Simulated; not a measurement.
## H_i (bond centre, by N) (+1) in a 54-atom cell of GaN (F-43m)

Aim: the structure, spin and electronic states of H_i (bond centre, by N) in GaN (F-43m) with charge +1. The model is a cell of 54 host atoms with 1 H put in.

Method: plane-wave PAW DFT, r2SCAN; relaxation and single points of a defect supercell at fixed charge in a uniform background.

## (1) Set-up

The cell holds 55 atoms: 27 Ga, 27 N and 1 H. Cell: a = 9.542 Å, b = 9.542 Å, c = 9.542 Å, α = 60.0°, β = 60.0°, γ = 60.0°. It derives from GaN (space group F-43m). Nearest the centre at fractional (0.375, 0.542, 0.375): H55 at 0.00 Å, Ga33 at 0.97 Å, N28 at 0.97 Å, N34 at 2.45 Å, N16 at 2.45 Å, N32 at 2.45 Å, Ga45 at 2.45 Å, Ga29 at 2.45 Å. The cell carries charge +1.

Coordinates:

```xyz
55
Lattice="0.0000 6.7472 6.7472 6.7472 0.0000 6.7472 6.7472 6.7472 0.0000" Properties=species:S:1:pos:R:3 pbc="T T T"
Ga    0.0000    0.0000    0.0000
N     1.1245    1.1245    1.1245
Ga    2.2491    2.2491    0.0000
N     3.3736    3.3736    1.1245
Ga    4.4981    4.4981    0.0000
N     5.6227    5.6227    1.1245
Ga    2.2491    0.0000    2.2491
N     3.3736    1.1245    3.3736
Ga    4.4981    2.2491    2.2491
N     5.6227    3.3736    3.3736
Ga    6.7472    4.4981    2.2491
N     7.8717    5.6227    3.3736
Ga    4.4981    0.0000    4.4981
N     5.6227    1.1245    5.6227
Ga    6.7472    2.2491    4.4981
N     7.8717    3.3736    5.6227
Ga    8.9962    4.4981    4.4981
N    10.1208    5.6227    5.6227
Ga    0.0000    2.2491    2.2491
N     1.1245    3.3736    3.3736
Ga    2.2491    4.4981    2.2491
N     3.3736    5.6227    3.3736
Ga    4.4981    6.7472    2.2491
N     5.6227    7.8717    3.3736
Ga    2.2491    2.2491    4.4981
N     3.3736    3.3736    5.6227
Ga    4.4981    4.4981    4.4981
N     5.6227    5.6227    5.6227
Ga    6.7472    6.7472    4.4981
N     7.8717    7.8717    5.6227
Ga    4.4981    2.2491    6.7472
N     5.6227    3.3736    7.8717
Ga    6.7472    4.4981    6.7472
N     7.8717    5.6227    7.8717
Ga    8.9962    6.7472    6.7472
N    10.1208    7.8717    7.8717
Ga    0.0000    4.4981    4.4981
N     1.1245    5.6227    5.6227
Ga    2.2491    6.7472    4.4981
N     3.3736    7.8717    5.6227
Ga    4.4981    8.9962    4.4981
N     5.6227   10.1208    5.6227
Ga    2.2491    4.4981    6.7472
N     3.3736    5.6227    7.8717
Ga    4.4981    6.7472    6.7472
N     5.6227    7.8717    7.8717
Ga    6.7472    8.9962    6.7472
N     7.8717   10.1208    7.8717
Ga    4.4981    4.4981    8.9962
N     5.6227    5.6227   10.1208
Ga    6.7472    6.7472    8.9962
N     7.8717    7.8717   10.1208
Ga    8.9962    8.9962    8.9962
N    10.1208   10.1208   10.1208
H     6.1849    5.0604    6.1849
```

Known beforehand: the electronic dielectric constant, 6.01, and the static one, 10.56, computed on the host (DFPT, PBEsol, on the r2SCAN cell), and a cell off the functional's own equilibrium shifts the ionic part.

The cell's shortest repeat is 9.5 Å.

## (2) Geometry, r2SCAN

Each atom starts 0.05 Å or so off its site in a random direction: a symmetric start keeps its symmetry, and would miss off-centre moves and Jahn–Teller distortions. Forces are taken on a 2×2×2 shifted mesh. The cell holds 1 electron fewer than the neutral one, with a uniform background that keeps it neutral on the whole.

File qp1.relax/input.yaml:

```yaml
crystal:
  lattice:
    - [0.0, 2.2490604, 2.2490604]
    - [2.2490604, 0.0, 2.2490604]
    - [2.2490604, 2.2490604, 0.0]
  atoms:
    - { symbol: Ga, position: [0.0, 0.0, 0.0] }
    - { symbol: "N", position: [0.25, 0.25, 0.25] }
  supercell: [3, 3, 3]
  defects: [{ interstitial: { symbol: H, position: [0.375, 0.541667, 0.375] } }]
total_charge: 1
basis:
  ecutwfc: 500
  xc_grid: 2
hamiltonian:
  xc: r2scan
kpoints:
  mp_grid: { grid: [2, 2, 2], shift: [0.5, 0.5, 0.5] }
scf:
  occupations: { method: fixed }
  max_iter: 80
output:
  forces: true
  charged_corrections: { epsilon: 6.01, static_epsilon: 10.56 }
relax:
  f_tol: 0.02
  max_steps: 80
  random_displacement: { amplitude: 0.05, seed: 4797 }
checkpoint:
  write: "../qp1.relax.run"
  compress: false
  write_wavefunctions: true
  write_every: 100000
```

Command:

```bash
dft run input.yaml --threads 4 --pin off --max-ram 7536MiB --backend cpu --events-out ev --progress --plain --runs-dir out
```

Numbers of over 12 decimals in the logs are rounded to 6 here.

What it wrote:

```text
[... repeated set-up lines and file paths are left out, and long positions are rounded to six places ...]
Engine: dft, aarch64-unknown-linux-gnu
Pseudopotentials: kind: paw
Pseudopotential: Ga, paw, valence charge 13, recommended cutoff 500 eV (meta_gga), Ga.paw
Pseudopotential: N, paw, valence charge 5, recommended cutoff 500 eV (meta_gga), N.paw
Pseudopotential: H, paw, valence charge 1, recommended cutoff 500 eV (meta_gga), H.paw
Functional definition: r2SCAN
  parameter k0 = 0.174
  parameter k1 = 0.065
  parameter a1 = 4.9479
  exchange = r2scan_x(k0 = k0, k1 = k1, a1 = a1)
  correlation = r2scan_c
Crystal: 55 atoms, lattice volume = 614.323 Å³
Basis set: ecut = 500 eV, 15593 PW (Γ), exchange–correlation on 144×144×144 points (8 copies of the dense FFT grid, shifted against one another)
Bands: 298, of which v1, the nominal top of the filled ones, is band 243 counted from 1 (242 counted from 0)
Symmetry: 1 space group operations
k-points: 4 of 8 (time reversal used)
Non-local potential: Ga, projectors of the file, l = 0: 2, l = 1: 2, l = 2: 3, l = 3: 1
Non-local potential: N, projectors of the file, l = 0: 2, l = 1: 2, l = 2: 1
Non-local potential: H, projectors of the file, l = 0: 2, l = 1: 1
PAW form: soft (Blöchl's): semilocal exchange-correlation on the pseudo side does not see the compensation charge
PAW frozen core: Ga, regenerated for the run's functional (the file was generated under x = pbe(κ = 0.804, μ = 0.219515), c = pbe(β = 0.066725))
PAW frozen core: N, regenerated for the run's functional (the file was generated under x = pbe(κ = 0.804, μ = 0.219515), c = pbe(β = 0.066725))
PAW one-centre angular grid: Ga, 590 points (default); XC on 160 Gauss nodes
PAW one-centre angular grid: N, 302 points (default); XC on 160 Gauss nodes
PAW one-centre angular grid: H, 302 points (default); XC on 160 Gauss nodes
Initial density: superposition of atomic densities (neutral atoms scaled as one to the charged cell's electrons: chi_scale 0, normalization atom), corrected by the library's trained network
Initial wavefunctions: pseudopotential atomic-orbital guess
Functional: x = r2scan, c = r2scan; τ floored in thin density (d = 2e-4 eV/Å³)
SCF iter   1: F=—  HF=-112776.216673 eV  |F-HF|=—  |Δ(HF+E_count)|=         —  Δρ=2.31e-2  dr2=1.93e0  dr2_τ=2.60e0  ethr=1.77e-3  ⟨swp⟩=5.0  Hψ=4097  notcnv=0  defer=210
preconditioner: auto → Resta (q_TF=auto, 2.624 Å⁻¹)  ε∞=4.4  [insulator: Δε(μ)=2.740 eV  Ē_g=17.870 eV  n_scr=168 (ndim 8)  ℏωp=33.0 eV  f_vac=0.001  ε∞_Penn≈4.4]
SCF iter   2: F=—  HF=-112776.493948 eV  |F-HF|=—  |Δ(HF+E_count)|=   2.77e-1  Δρ=8.92e-3  dr2=3.17e-1  dr2_τ=1.69e-2  ethr=3.98e-4  ⟨swp⟩=2.2  Hψ=2282  notcnv=0  defer=209
SCF iter   3: F=—  HF=-112776.398756 eV  |F-HF|=—  |Δ(HF+E_count)|=   9.52e-2  Δρ=4.87e-3  dr2=8.28e-2  dr2_τ=2.24e-3  ethr=6.53e-5  ⟨swp⟩=2.8  Hψ=1978  notcnv=0  defer=212
SCF iter   4: F=—  HF=-112776.375941 eV  |F-HF|=—  |Δ(HF+E_count)|=   2.28e-2  Δρ=8.19e-4  dr2=3.77e-3  dr2_τ=4.73e-4  ethr=1.70e-5  ⟨swp⟩=3.0  Hψ=1982  notcnv=0  defer=212
SCF iter   5: F=—  HF=-112776.377319 eV  |F-HF|=—  |Δ(HF+E_count)|=   1.38e-3  Δρ=3.87e-4  dr2=8.05e-4  dr2_τ=8.22e-5  ethr=7.76e-7  ⟨swp⟩=2.0  Hψ=2172  notcnv=0  defer=212
SCF iter   6: F=—  HF=-112776.377494 eV  |F-HF|=—  |Δ(HF+E_count)|=   1.76e-4  Δρ=1.16e-4  dr2=6.75e-5  dr2_τ=1.30e-5  ethr=1.66e-7  ⟨swp⟩=2.0  Hψ=1971  notcnv=0  defer=212
SCF iter   7: F=-112776.377482 eV  HF=-112776.377484 eV  |F-HF|=1.74e-6  |Δ(HF+E_count)|=   1.07e-5  Δρ=3.98e-5  dr2=8.43e-6  dr2_τ=8.47e-7  ethr=2.06e-9  ⟨swp⟩=5.0  Hψ=4776  notcnv=0
SCF 1 converged in 7 iterations: F = -112776.377482 eV  dr2 = 8.43e-6
  greatest PAW one-centre occupation: 0.995 electrons in one spin orbital (limit 2), on the Ga atom at site 32 (counted from 0), in its partial waves of l = 2
relax step   1: F+E_penalty+E_count = -112776.37748196 eV  Δ(F+E_penalty+E_count) = +0.000e0 eV  max|allowed force component| = 2.719e1 eV/Å  Δτ_max = 0.0000 Å  (7 SCF iters, dr2 threshold 1.00e-5 eV, accepted)
[... the SCF cycles and remarks between the steps are left out from here to the last step ...]
relax step   2: F+E_penalty+E_count = -112783.71980273 eV  Δ(F+E_penalty+E_count) = -7.342e0 eV  max|allowed force component| = 1.079e1 eV/Å  Δτ_max = 0.1381 Å  (6 SCF iters, dr2 threshold 1.00e-4 eV, accepted)
relax step   3: F+E_penalty+E_count = -112786.39331095 eV  Δ(F+E_penalty+E_count) = -2.674e0 eV  max|allowed force component| = 4.219e0 eV/Å  Δτ_max = 0.1643 Å  (6 SCF iters, dr2 threshold 1.00e-4 eV, accepted)
relax step   4: F+E_penalty+E_count = -112787.42966847 eV  Δ(F+E_penalty+E_count) = -1.036e0 eV  max|allowed force component| = 7.082e-1 eV/Å  Δτ_max = 0.1898 Å  (6 SCF iters, dr2 threshold 1.00e-4 eV, accepted)
relax step   5: F+E_penalty+E_count = -112787.49842405 eV  Δ(F+E_penalty+E_count) = -6.876e-2 eV  max|allowed force component| = 2.555e-1 eV/Å  Δτ_max = 0.0722 Å  (5 SCF iters, dr2 threshold 3.13e-5 eV, accepted)
relax step   6: F+E_penalty+E_count = -112787.50961718 eV  Δ(F+E_penalty+E_count) = -1.119e-2 eV  max|allowed force component| = 1.035e-1 eV/Å  Δτ_max = 0.2000 Å  (6 SCF iters, dr2 threshold 4.08e-6 eV, accepted)
relax step   7: F+E_penalty+E_count = -112787.51621907 eV  Δ(F+E_penalty+E_count) = -6.602e-3 eV  max|allowed force component| = 1.340e-1 eV/Å  Δτ_max = 0.0644 Å  (6 SCF iters, dr2 threshold 1.39e-6 eV, accepted)
relax step   8: F+E_penalty+E_count = -112787.52093396 eV  Δ(F+E_penalty+E_count) = -4.715e-3 eV  max|allowed force component| = 5.507e-1 eV/Å  Δτ_max = 0.1964 Å  (7 SCF iters, dr2 threshold 2.94e-6 eV, accepted)
relax step   9: F+E_penalty+E_count = -112787.55066016 eV  Δ(F+E_penalty+E_count) = -2.973e-2 eV  max|allowed force component| = 2.518e-1 eV/Å  Δτ_max = 0.2000 Å  (5 SCF iters, dr2 threshold 1.00e-4 eV, accepted)
relax step  10: F+E_penalty+E_count = -112787.56129744 eV  Δ(F+E_penalty+E_count) = -1.064e-2 eV  max|allowed force component| = 2.400e-1 eV/Å  Δτ_max = 0.0913 Å  (5 SCF iters, dr2 threshold 1.33e-5 eV, accepted)
relax step  11: F+E_penalty+E_count = -112787.57164741 eV  Δ(F+E_penalty+E_count) = -1.035e-2 eV  max|allowed force component| = 8.283e-1 eV/Å  Δτ_max = 0.1999 Å  (6 SCF iters, dr2 threshold 1.20e-5 eV, accepted)
relax step  12: F+E_penalty+E_count = -112787.62685320 eV  Δ(F+E_penalty+E_count) = -5.521e-2 eV  max|allowed force component| = 1.598e-1 eV/Å  Δτ_max = 0.2000 Å  (5 SCF iters, dr2 threshold 1.00e-4 eV, accepted)
relax step  13: F+E_penalty+E_count = -112787.63134565 eV  Δ(F+E_penalty+E_count) = -4.492e-3 eV  max|allowed force component| = 2.004e-2 eV/Å  Δτ_max = 0.0208 Å  (6 SCF iters, dr2 threshold 1.60e-6 eV, accepted)
SCF iter   1: F=—  HF=-112787.631539 eV  |F-HF|=—  |Δ(HF+E_count)|=         —  Δρ=3.38e-4  dr2=3.82e-4  dr2_τ=8.64e-4  ethr=8.29e-7  ⟨swp⟩=4.0  Hψ=2680  notcnv=0  defer=212
SCF iter   2: F=—  HF=-112787.631741 eV  |F-HF|=—  |Δ(HF+E_count)|=   2.02e-4  Δρ=1.76e-4  dr2=9.03e-5  dr2_τ=3.58e-6  ethr=7.85e-8  ⟨swp⟩=2.0  Hψ=2210  notcnv=0  defer=210
SCF iter   3: F=—  HF=-112787.631562 eV  |F-HF|=—  |Δ(HF+E_count)|=   1.79e-4  Δρ=2.53e-5  dr2=3.09e-6  dr2_τ=2.31e-7  ethr=1.86e-8  ⟨swp⟩=3.0  Hψ=1938  notcnv=0  defer=202
SCF iter   4: F=—  HF=-112787.631563 eV  |F-HF|=—  |Δ(HF+E_count)|=   1.24e-6  Δρ=1.11e-5  dr2=5.02e-7  dr2_τ=5.79e-8  ethr=6.36e-10  ⟨swp⟩=2.2  Hψ=1963  notcnv=0  defer=203
SCF iter   5: F=-112787.631563 eV  HF=-112787.631563 eV  |F-HF|=6.33e-8  |Δ(HF+E_count)|=  1.16e-10  Δρ=4.24e-6  dr2=8.75e-8  dr2_τ=7.03e-9  ethr=2.06e-11  ⟨swp⟩=5.0  Hψ=4796  notcnv=0
SCF 14 converged in 5 iterations: F = -112787.631563 eV  dr2 = 8.75e-8
relax step  14: F+E_penalty+E_count = -112787.63156300 eV  Δ(F+E_penalty+E_count) = -2.174e-4 eV  max|allowed force component| = 3.836e-3 eV/Å  Δτ_max = 0.0071 Å  (5 SCF iters, accepted)
NSCF: frozen V_eff on 4 k-points
the band table was solved once a step of the walk had ended and its energy, with any forces and stress, was formed, with the checks that follow a solve (4833 applications of the Hamiltonian). They found nothing against the state; [...]
iter 1 solved again at ethr=1.80e-11 eV; its pass at ethr=3.10e-3 eV (dr2=8.75e-8 eV) is discarded
SCF iter   1: F=—  HF=-112787.631563 eV  |F-HF|=—  |Δ(HF+E_count)|=         —  Δρ=4.24e-6  dr2=8.75e-8  dr2_τ=7.03e-9  ethr=1.80e-11  ⟨swp⟩=1.0  Hψ=3312  notcnv=0
SCF iter   2: F=-112787.631563 eV  HF=-112787.631563 eV  |F-HF|=7.06e-9  |Δ(HF+E_count)|=   1.45e-8  Δρ=2.30e-6  dr2=2.78e-8  dr2_τ=1.23e-9  ethr=1.80e-11  ⟨swp⟩=4.0  Hψ=3887  notcnv=0
SCF 15 converged in 2 iterations: F = -112787.631563 eV  dr2 = 2.78e-8
NSCF: frozen V_eff on 4 k-points
the band table was solved once a step of the walk had ended and its energy, with any forces and stress, was formed, with the checks that follow a solve (3636 applications of the Hamiltonian). They found nothing against the state; [...]
SCF converged after 2 iterations
Free energy (F): -112787.631563 eV
Harris-Foulkes:  -112787.631563 eV  (|F-HF|=7.06e-9)
Internal energy: -112787.631563 eV  (E = F + TS)
E sigma→0 (E₀):  -112787.631563 eV
Fermi energy:    9.405030 eV
--- Per-component energies (eV) ---
  E_band       = -401.855531
  E_kinetic    = 6676.031907
  E_local      = -52620.932612  (includes V_loc(G=0)·N_el)
  E_nonlocal   = 12861.990203
  E_hartree    = 24279.026038
  E_xc         = -3288.187696
  E_vxc        = -3878.571304  (∫ρ·V_xc dr)
  E_paw        = -57705.684555  (= ΣΔE_a)
  E_vpaw       = -12210.297588  (= ΣTr[D̂ρ^β])
  E_aug_tail   = -0.001044  (compensation charges beyond the density's cutoff)
  E_vtau       = 211.874050  (kinetic-family band-sum trace: ∫τ·v_τ [+ j·A + Jᵃ·Aᵃ] dr)
  E_ewald      = -42971.442674
  E_core_change = -18.431130  (= ΣΔE_core)
  E_smearing   = -0.000000  (= −TS)
  E_closure    = -0.000000  (closes the sum)
  E_deformation_potential = 18.118903  (in the stress; not in F)
  Σ components = -112787.631563   (vs F -112787.631563, Δ=0.00e0)
--- Forces (eV/Å), atoms counted from 1 ---
  atom   1  Ga     0.00008354     0.00032020     0.00005636
  atom   2  N     -0.00013904    -0.00010038    -0.00011744
  [... 13 atoms left out ...]
  atom  16  N     -0.00025702     0.00050879     0.00023951
  [... 10 atoms left out ...]
  atom  27  Ga    -0.00146145    -0.00192353    -0.00148335
  atom  28  N      0.00055520     0.00019490     0.00063956
  atom  29  Ga    -0.00032804    -0.00016626    -0.00029320
  [... 2 atoms left out ...]
  atom  32  N      0.00021564     0.00048482    -0.00024685
  atom  33  Ga    -0.00039745     0.00011192    -0.00045420
  atom  34  N      0.00371191    -0.00130465     0.00370554
  [... 10 atoms left out ...]
  atom  45  Ga    -0.00037298    -0.00013502    -0.00031706
  [... 5 atoms left out ...]
  atom  51  Ga    -0.00031932    -0.00033540    -0.00049101
  [... 3 atoms left out ...]
  atom  55  H      0.00041366     0.00113145     0.00032047
  max |Σ_I F_I| component: 7.12e-3 eV/Å
--- Charged-cell corrections in eV (Makov–Payne, q = +1.000 e, ε = 10.560) ---
  F (periodic)     = -112787.631563  (uncorrected; the corrections below are reported, never added to it)
  E_corr1          = +0.231650  (monopole, q²α_M/2εL)
  F Makov-Payne    = -112787.399913  (F + E_corr1; no measured alignment; for a localised charge, not one spread in a band: unchecked)
  no potential alignment in this run, which stands beside a crystal: run the host's input off dft write-host-input, and read the two finished runs by dft place-levels (neither reads a slab, a wire or a sheet, whose cell leaves a vacuum)
--- Band table (eV) ---
  k-point 0: bands = ["-8.0751", "-7.1386", "-6.7388", "-6.5920", [... 290 left out ...] "18.8713", "18.9607", "19.5591", "20.1631"]
  k-point 1: bands = ["-8.0656", "-6.9959", "-6.8494", "-6.7059", [... 290 left out ...] "18.5348", "19.0466", "19.2450", "19.4602"]
  [... further k-points left out ...]
--- Relaxed structure (14 steps of the walk, 14 accepted, 0 SCFs on fresh bases) ---
  F+E_penalty+E_count = -112787.63156300 eV   max|allowed force component| = 3.836e-3 eV/Å
  atoms:
    - { symbol: Ga, position: [-0.001322, 0.000801, -0.001208] }
    - { symbol: N, position: [0.082197, 0.084315, 0.082312] }
    [... 13 atoms left out ...]
    - { symbol: N, position: [0.078780, 0.752132, 0.415790] }
    [... 10 atoms left out ...]
    - { symbol: Ga, position: [0.329572, 0.331712, 0.329685] }
    - { symbol: N, position: [0.421825, 0.423942, 0.421941] }
    - { symbol: Ga, position: [0.322823, 0.324945, 0.683324] }
    [... 2 atoms left out ...]
    - { symbol: N, position: [0.415675, 0.752132, 0.078895] }
    - { symbol: Ga, position: [0.322797, 0.685367, 0.322912] }
    - { symbol: N, position: [0.414510, 0.751076, 0.414625] }
    [... 10 atoms left out ...]
    - { symbol: Ga, position: [0.683210, 0.324943, 0.322937] }
    [... 5 atoms left out ...]
    - { symbol: Ga, position: [0.665881, 0.668011, 0.330116] }
    [... 3 atoms left out ...]
    - { symbol: H, position: [0.465978, 0.468223, 0.466083] }
```

Elapsed: 12 min, on 4 threads of Arm Neoverse V1, shared host; peak memory 5.2 GiB; 47 min of CPU time.

The steps of the relaxation:

```csv
step,energy less that of the first step (eV),largest force component (eV/Å)
1,0.0000,27.1902
2,-7.3423,10.7928
3,-10.0158,4.2195
4,-11.0522,0.7082
5,-11.1209,0.2555
6,-11.1321,0.1035
7,-11.1387,0.1340
8,-11.1435,0.5507
9,-11.1732,0.2518
10,-11.1838,0.2400
11,-11.1942,0.8283
12,-11.2494,0.1598
13,-11.2539,0.0200
14,-11.2541,0.0038
```

The atoms that moved most (Å, from the sites as typed, ahead of the random displacement, the mean shift of all atoms taken out):

```csv
atom,dx,dy,dz,length
H55,0.120,1.223,0.120,1.235
Ga33,0.057,-0.147,0.057,0.167
Ga45,-0.126,0.036,0.057,0.143
Ga29,0.057,0.036,-0.126,0.143
N28,0.085,0.065,0.085,0.137
Ga27,-0.035,-0.055,-0.035,0.074
N16,0.009,-0.042,-0.015,0.045
N32,-0.015,-0.042,0.009,0.045
```

The largest force component ends at 0.0038 eV/Å, within the tolerance of 0.02 eV/Å. The energy fell by 11.25 eV, counted from the randomly displaced start.

Neighbours of H55 at the end:

```csv
atom,distance (Å)
N28,1.033
Ga33,2.057
Ga45,2.058
Ga29,2.058
N34,2.315
N46,2.315
N30,2.315
Ga51,2.765
Ga35,2.765
Ga47,2.766
```

(Continued in part 2 of 2.)

[Logs are printed without paths, hosts, clocks, repeated set-up lines and the standing remarks that a program may print on its own settings, such as how far it seeks lower states.]

[Hosts, paths, dates, database ids (printed as entryN), source tags and the programs' standing remarks are cut or masked in the printed files.]

[A defect's name tells the site on which it was built; relaxed atoms can leave that site.]

[For some hosts the program warned that the k-mesh of the response run may be too coarse for force constants and the static dielectric constant; such warnings are not shown here.]
